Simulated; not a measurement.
**GdB4: which magnetic order is lowest**

Wanted: the moments of GdB4 and the energy of each order that was tried.

Main program and level: unnamed code; PBEsol with U = 6 eV on Gd f; plane-wave spin-polarised DFT, collinear, default PAW files, self-consistent single point.

Report form: the programs' logs are mostly left out.

### 1. The starting structure

It takes space group P4/mbm (No. 127, tetragonal). Conventional cell: a = 7.138 Å, b = 7.138 Å, c = 4.045 Å, α = 90.00°, β = 90.00°, γ = 90.00°. Nearest to Gd lie 18 B at 2.74 to 3.08 Å. Nearest to B lie 6 B at 1.65 to 2.40 Å and 4 Gd at 2.74 Å. B has 6 B at 1.73 to 2.56 Å and 4 Gd at 2.76 to 2.84 Å nearest. B has 5 B at 1.73 to 3.08 Å and 6 Gd at 2.88 to 3.08 Å nearest. Farther neighbours are not listed.

### 2. Order 1, typed as ferro ++++

The first start has every moment pointing the same way.

input.yaml reads:

```yaml
crystal:
  lattice:
    - [5.0473395991, -5.047340087, 0.0]
    - [5.0473395991, 5.047340087, 0.0]
    - [0.0, 0.0, 4.04503389]
  atoms:
    - { symbol: Gd, position: [0.18301006, 0.81698994, 0.0], spin: 7.0 }
    - { symbol: Gd, position: [0.81698994, 0.18301006, 0.0], spin: 7.0 }
    - { symbol: Gd, position: [0.68301023, 0.68301023, 0.0], spin: 7.0 }
    - { symbol: Gd, position: [0.31698977, 0.31698977, 0.0], spin: 7.0 }
    - { symbol: B, position: [0.5, 0.0, 0.79656395] }
    - { symbol: B, position: [0.0, 0.5, 0.79656395] }
    - { symbol: B, position: [0.5, 0.0, 0.20343605] }
    - { symbol: B, position: [0.0, 0.5, 0.20343605] }
    - { symbol: B, position: [0.3246179, 0.03852977, 0.5] }
    - { symbol: B, position: [0.6753821, 0.96147023, 0.5] }
    - { symbol: B, position: [0.82461788, 0.46147013, 0.5] }
    - { symbol: B, position: [0.17538212, 0.53852987, 0.5] }
    - { symbol: B, position: [0.53852987, 0.17538212, 0.5] }
    - { symbol: B, position: [0.46147013, 0.82461788, 0.5] }
    - { symbol: B, position: [0.96147023, 0.6753821, 0.5] }
    - { symbol: B, position: [0.03852977, 0.3246179, 0.5] }
    - { symbol: B, position: [0.08753179, 0.08753179, 0.5] }
    - { symbol: B, position: [0.9124682, 0.9124682, 0.5] }
    - { symbol: B, position: [0.58753174, 0.41246826, 0.5] }
    - { symbol: B, position: [0.41246826, 0.58753174, 0.5] }
magnetization:
  spin_polarized: true
kpoints:
  mp_grid: { grid: [6, 6, 12] }
hamiltonian:
  xc: pbesol
  hubbard:
    sites: [{ species: Gd, l: f, u_eff: 6.0 }]
    projectors: ortho-atomic
scf:
  occupations: { method: fermi_dirac, width: 0.1 }
  lower_state_search: "off"
checkpoint:
  write: ground.run
  compress: false
  write_wavefunctions: false
  write_every: 100000
```

Launch:

```console
dft run input.yaml --threads 32 --pin off --max-ram 92160MiB --backend cuda --events-out ev --progress --plain --runs-dir out --max-vram 78GiB
```

The job ended after 4.5 s (1 × NVIDIA GB200 with 32 threads of Arm Neoverse V2, shared host; peak memory 1.5 GiB; 44 s of CPU time).

Site moment by atom:

```tsv
atom	site moment (μB)
Gd1	6.98
Gd2	6.98
Gd3	6.98
Gd4	6.98
B5	-0.01
B6	-0.01
B7	-0.01
B8	-0.01
B9	-0.01
B10	-0.01
B11	-0.01
B12	-0.01
B13	-0.01
B14	-0.01
B15	-0.01
B16	-0.01
B17	-0.02
B18	-0.02
B19	-0.02
B20	-0.02
```

The run ends ferromagnetic, with moments up to 6.98 μB.

### 3. Order 2, typed as antiferro ++−−

Opposed moments come next; the k mesh has the same density, so that energies compare.

Edit input.yaml of step 2 so:

```diff
@@ -8,4 +8,4 @@
     - { symbol: Gd, position: [0.81698994, 0.18301006, 0.0], spin: 7.0 }
-    - { symbol: Gd, position: [0.68301023, 0.68301023, 0.0], spin: 7.0 }
-    - { symbol: Gd, position: [0.31698977, 0.31698977, 0.0], spin: 7.0 }
+    - { symbol: Gd, position: [0.68301023, 0.68301023, 0.0], spin: -7.0 }
+    - { symbol: Gd, position: [0.31698977, 0.31698977, 0.0], spin: -7.0 }
     - { symbol: B, position: [0.5, 0.0, 0.79656395] }
```

The job ended after 4 s (1 × NVIDIA GB200 with 32 threads; peak memory 1.8 GiB; 18 s of CPU time).

Site moment by atom:

```tsv
atom	site moment (μB)
Gd1	6.99
Gd2	6.99
Gd3	-6.99
Gd4	-6.99
B5	0.00
B6	0.00
B7	0.00
B8	0.00
B9	0.00
B10	0.00
B11	0.00
B12	0.00
B13	0.00
B14	0.00
B15	0.00
B16	0.00
B17	-0.01
B18	-0.01
B19	0.01
B20	0.01
```

The run ends antiferromagnetic, with moments up to 6.99 μB, 0.877 meV an atom below the first run in free energy.

### 4. Start 3: antiferro +−+−

A self-consistent run from these starting moments shows which magnetic state they lead to.

Edit input.yaml of step 3 so:

```diff
@@ -7,4 +7,4 @@
     - { symbol: Gd, position: [0.18301006, 0.81698994, 0.0], spin: 7.0 }
-    - { symbol: Gd, position: [0.81698994, 0.18301006, 0.0], spin: 7.0 }
-    - { symbol: Gd, position: [0.68301023, 0.68301023, 0.0], spin: -7.0 }
+    - { symbol: Gd, position: [0.81698994, 0.18301006, 0.0], spin: -7.0 }
+    - { symbol: Gd, position: [0.68301023, 0.68301023, 0.0], spin: 7.0 }
     - { symbol: Gd, position: [0.31698977, 0.31698977, 0.0], spin: -7.0 }
```

Elapsed: 4.6 s, on 1 × NVIDIA GB200 with 32 threads; peak memory 2 GiB; 22 s of CPU time.

Site moment by atom:

```tsv
atom	site moment (μB)
Gd1	7.00
Gd2	-7.00
Gd3	7.00
Gd4	-7.00
B5	0.00
B6	0.00
B7	0.00
B8	0.00
B9	0.00
B10	0.00
B11	0.00
B12	0.00
B13	0.01
B14	-0.01
B15	-0.01
B16	0.01
B17	0.01
B18	-0.01
B19	0.01
B20	-0.01
```

The run ends antiferromagnetic, with moments up to 7.00 μB, 2.21 meV an atom below the first run in free energy.

### 5. Run 4 (antiferro q=(1/2,1/2,1/2) +−+−+−+−)

Wavevectors q are in fractions of the reciprocal vectors of the first cell as typed.

This order needs a doubled cell of 40 atoms.

input.yaml reads:

```yaml
crystal:
  lattice:
    - [10.0946791982, -10.094680174, 0.0]
    - [10.0946791982, 0.0, 0.0]
    - [5.0473395991, -5.047340087, 4.04503389]
  atoms:
    - { symbol: Gd, position: [0.68301006, 0.81698994, 0.0], spin: 7.0 }
    - { symbol: Gd, position: [0.18301006, 0.81698994, 0.0], spin: -7.0 }
    - { symbol: Gd, position: [0.31698994, 0.18301006, 0.0], spin: 7.0 }
    - { symbol: Gd, position: [0.81698994, 0.18301006, 0.0], spin: -7.0 }
    - { symbol: Gd, position: [0.0, 0.68301023, 0.0], spin: 7.0 }
    - { symbol: Gd, position: [0.5, 0.68301023, 0.0], spin: -7.0 }
    - { symbol: Gd, position: [0.0, 0.31698977, 0.0], spin: 7.0 }
    - { symbol: Gd, position: [0.5, 0.31698977, 0.0], spin: -7.0 }
[... 28 atom lines left out ...]
    - { symbol: B, position: [0.83753174, 0.41246826, 0.5] }
    - { symbol: B, position: [0.33753174, 0.41246826, 0.5] }
    - { symbol: B, position: [0.66246826, 0.58753174, 0.5] }
    - { symbol: B, position: [0.16246826, 0.58753174, 0.5] }
magnetization:
  spin_polarized: true
kpoints:
  mp_grid: { grid: [3, 6, 12] }
hamiltonian:
  xc: pbesol
  hubbard:
    sites: [{ species: Gd, l: f, u_eff: 6.0 }]
    projectors: ortho-atomic
scf:
  occupations: { method: fermi_dirac, width: 0.1 }
  lower_state_search: "off"
checkpoint:
  write: ground.run
  compress: false
  write_wavefunctions: false
  write_every: 100000
```

It took 0.03 s on 32 threads; peak memory 0.035 GiB.

The program refused the input before any cycle.

The program's message: “Error: lattice basis is severely non-reduced: shortest translation is 8.0901 Å, but the {-1,0,1}³ search on the as-given basis sees 8.2045 Å — symmetry detection works on the as-given basis, and so do …”

### 6. Start 5: antiferro q=(1/2,1/2,1/2) +−−++−−+

The cell is doubled to 40 atoms to hold this order.

Edit input.yaml of step 5 so:

```diff
@@ -8,8 +8,8 @@
     - { symbol: Gd, position: [0.18301006, 0.81698994, 0.0], spin: -7.0 }
-    - { symbol: Gd, position: [0.31698994, 0.18301006, 0.0], spin: 7.0 }
-    - { symbol: Gd, position: [0.81698994, 0.18301006, 0.0], spin: -7.0 }
+    - { symbol: Gd, position: [0.31698994, 0.18301006, 0.0], spin: -7.0 }
+    - { symbol: Gd, position: [0.81698994, 0.18301006, 0.0], spin: 7.0 }
     - { symbol: Gd, position: [0.0, 0.68301023, 0.0], spin: 7.0 }
     - { symbol: Gd, position: [0.5, 0.68301023, 0.0], spin: -7.0 }
-    - { symbol: Gd, position: [0.0, 0.31698977, 0.0], spin: 7.0 }
-    - { symbol: Gd, position: [0.5, 0.31698977, 0.0], spin: -7.0 }
+    - { symbol: Gd, position: [0.0, 0.31698977, 0.0], spin: -7.0 }
+    - { symbol: Gd, position: [0.5, 0.31698977, 0.0], spin: 7.0 }
     - { symbol: B, position: [0.851718025, 0.0, 0.79656395] }
```

The job ended after 0.03 s (32 threads; peak memory 0.035 GiB).

The input was rejected at the start.

The program's message: “Error: lattice basis is severely non-reduced: shortest translation is 8.0901 Å, but the {-1,0,1}³ search on the as-given basis sees 8.2045 Å — symmetry detection works on the as-given basis, and so do …”

### 7. The states side by side

Lowest of the starts tried; no proof of the ground state. Ranking, by row:

```tsv
typed order	final state	order kept	energy over the lowest (meV an atom)	energy (meV a magnetic atom)	largest moment (μB)	net moment (μB a cell)	atoms
antiferro +-+-	antiferromagnetic	yes	0	0	7.002	0	20
antiferro ++--	antiferromagnetic	yes	1.33	6.651	6.988	0	20
ferro ++++	ferromagnetic	yes	2.207	11.04	6.981	28.16	20
```

### 8. Check by the couplings

Couplings from a run on the lowest state (constrained moments), the nearest shells, then any above a tenth of the largest J:

```tsv
pair	distance (Å)	mean J (meV)	range within the shell (meV)
Gd–Gd	3.69	-0.0571	0.63
Gd–Gd	4.05	-0.239	0
Gd–Gd	5.23	-0.388	0
Gd–Gd	5.48	-0.330	0.076
Gd–Gd	6.40	-0.115	0
Gd–Gd	6.61	-0.471	0
Gd–Gd	7.14	-0.0130	0.072
Gd–Gd	7.57	-0.166	0
```

With E = −Σ J e·e over ordered pairs, summed pair by pair out to 8.20 Å, the orders cost (meV a magnetic atom):

```tsv
typed order	self-consistent	from the couplings
antiferro +-+-	0.0	0.0
antiferro ++--	6.7	6.4
ferro ++++	11.0	11.6
```

### 9. Summary of results

```
lowest state found                : antiferromagnetic (typed antiferro +−+−)
largest site moment in that state : 7.00 μB
net moment a cell in that state   : 0 μB
next state                        : antiferromagnetic, 6.65 meV a magnetic atom higher
```

What this shows: Of the runs that finished, the antiferromagnetic state from the start «antiferro +−+−» lies lowest, with moments up to 7.00 μB, 6.7 meV a magnetic atom below the next, another antiferromagnetic state. The moments on Gd change by no more than 1 % between the orders, so they keep their size. The couplings rank the orders as the self-consistent runs do; the largest miss is 0.596 meV, on an order at 11.0 meV. Not in the ranking, since the run did not finish: «antiferro q=(1/2,1/2,1/2) +−+−+−+−» and «antiferro q=(1/2,1/2,1/2) +−−++−−+».

To bear in mind: Only free energies at a smearing of 0.1 eV are compared; with states at the Fermi level the differences shift at zero width. Only 3 distinct end states were reached, which is no proof of the ground state: further patterns and wavevectors are not in the ranking. The cell is a computed entry of a database, at its computed volume; whether it is the phase that this substance takes at low temperature was not checked, so the results belong to this structure alone. The program's own search for lower states was off in the run that this rests on. The 4f shell is half filled, so it carries no orbital moment to first order.

[Logs and program files are shortened in this print: banners, set-up blocks, solver, clock and traceback lines can be left out without a mark of their own.]

[Logs are printed without paths, hosts, clocks, repeated set-up lines and the standing remarks that a program may print on its own settings, such as how far it seeks lower states.]

[Hosts, paths, dates, database ids (printed as entryN), source tags and the programs' standing remarks are cut or masked in the printed files.]

[Where a cell is said to come from a database of computed structures, the database is the Materials Project.]
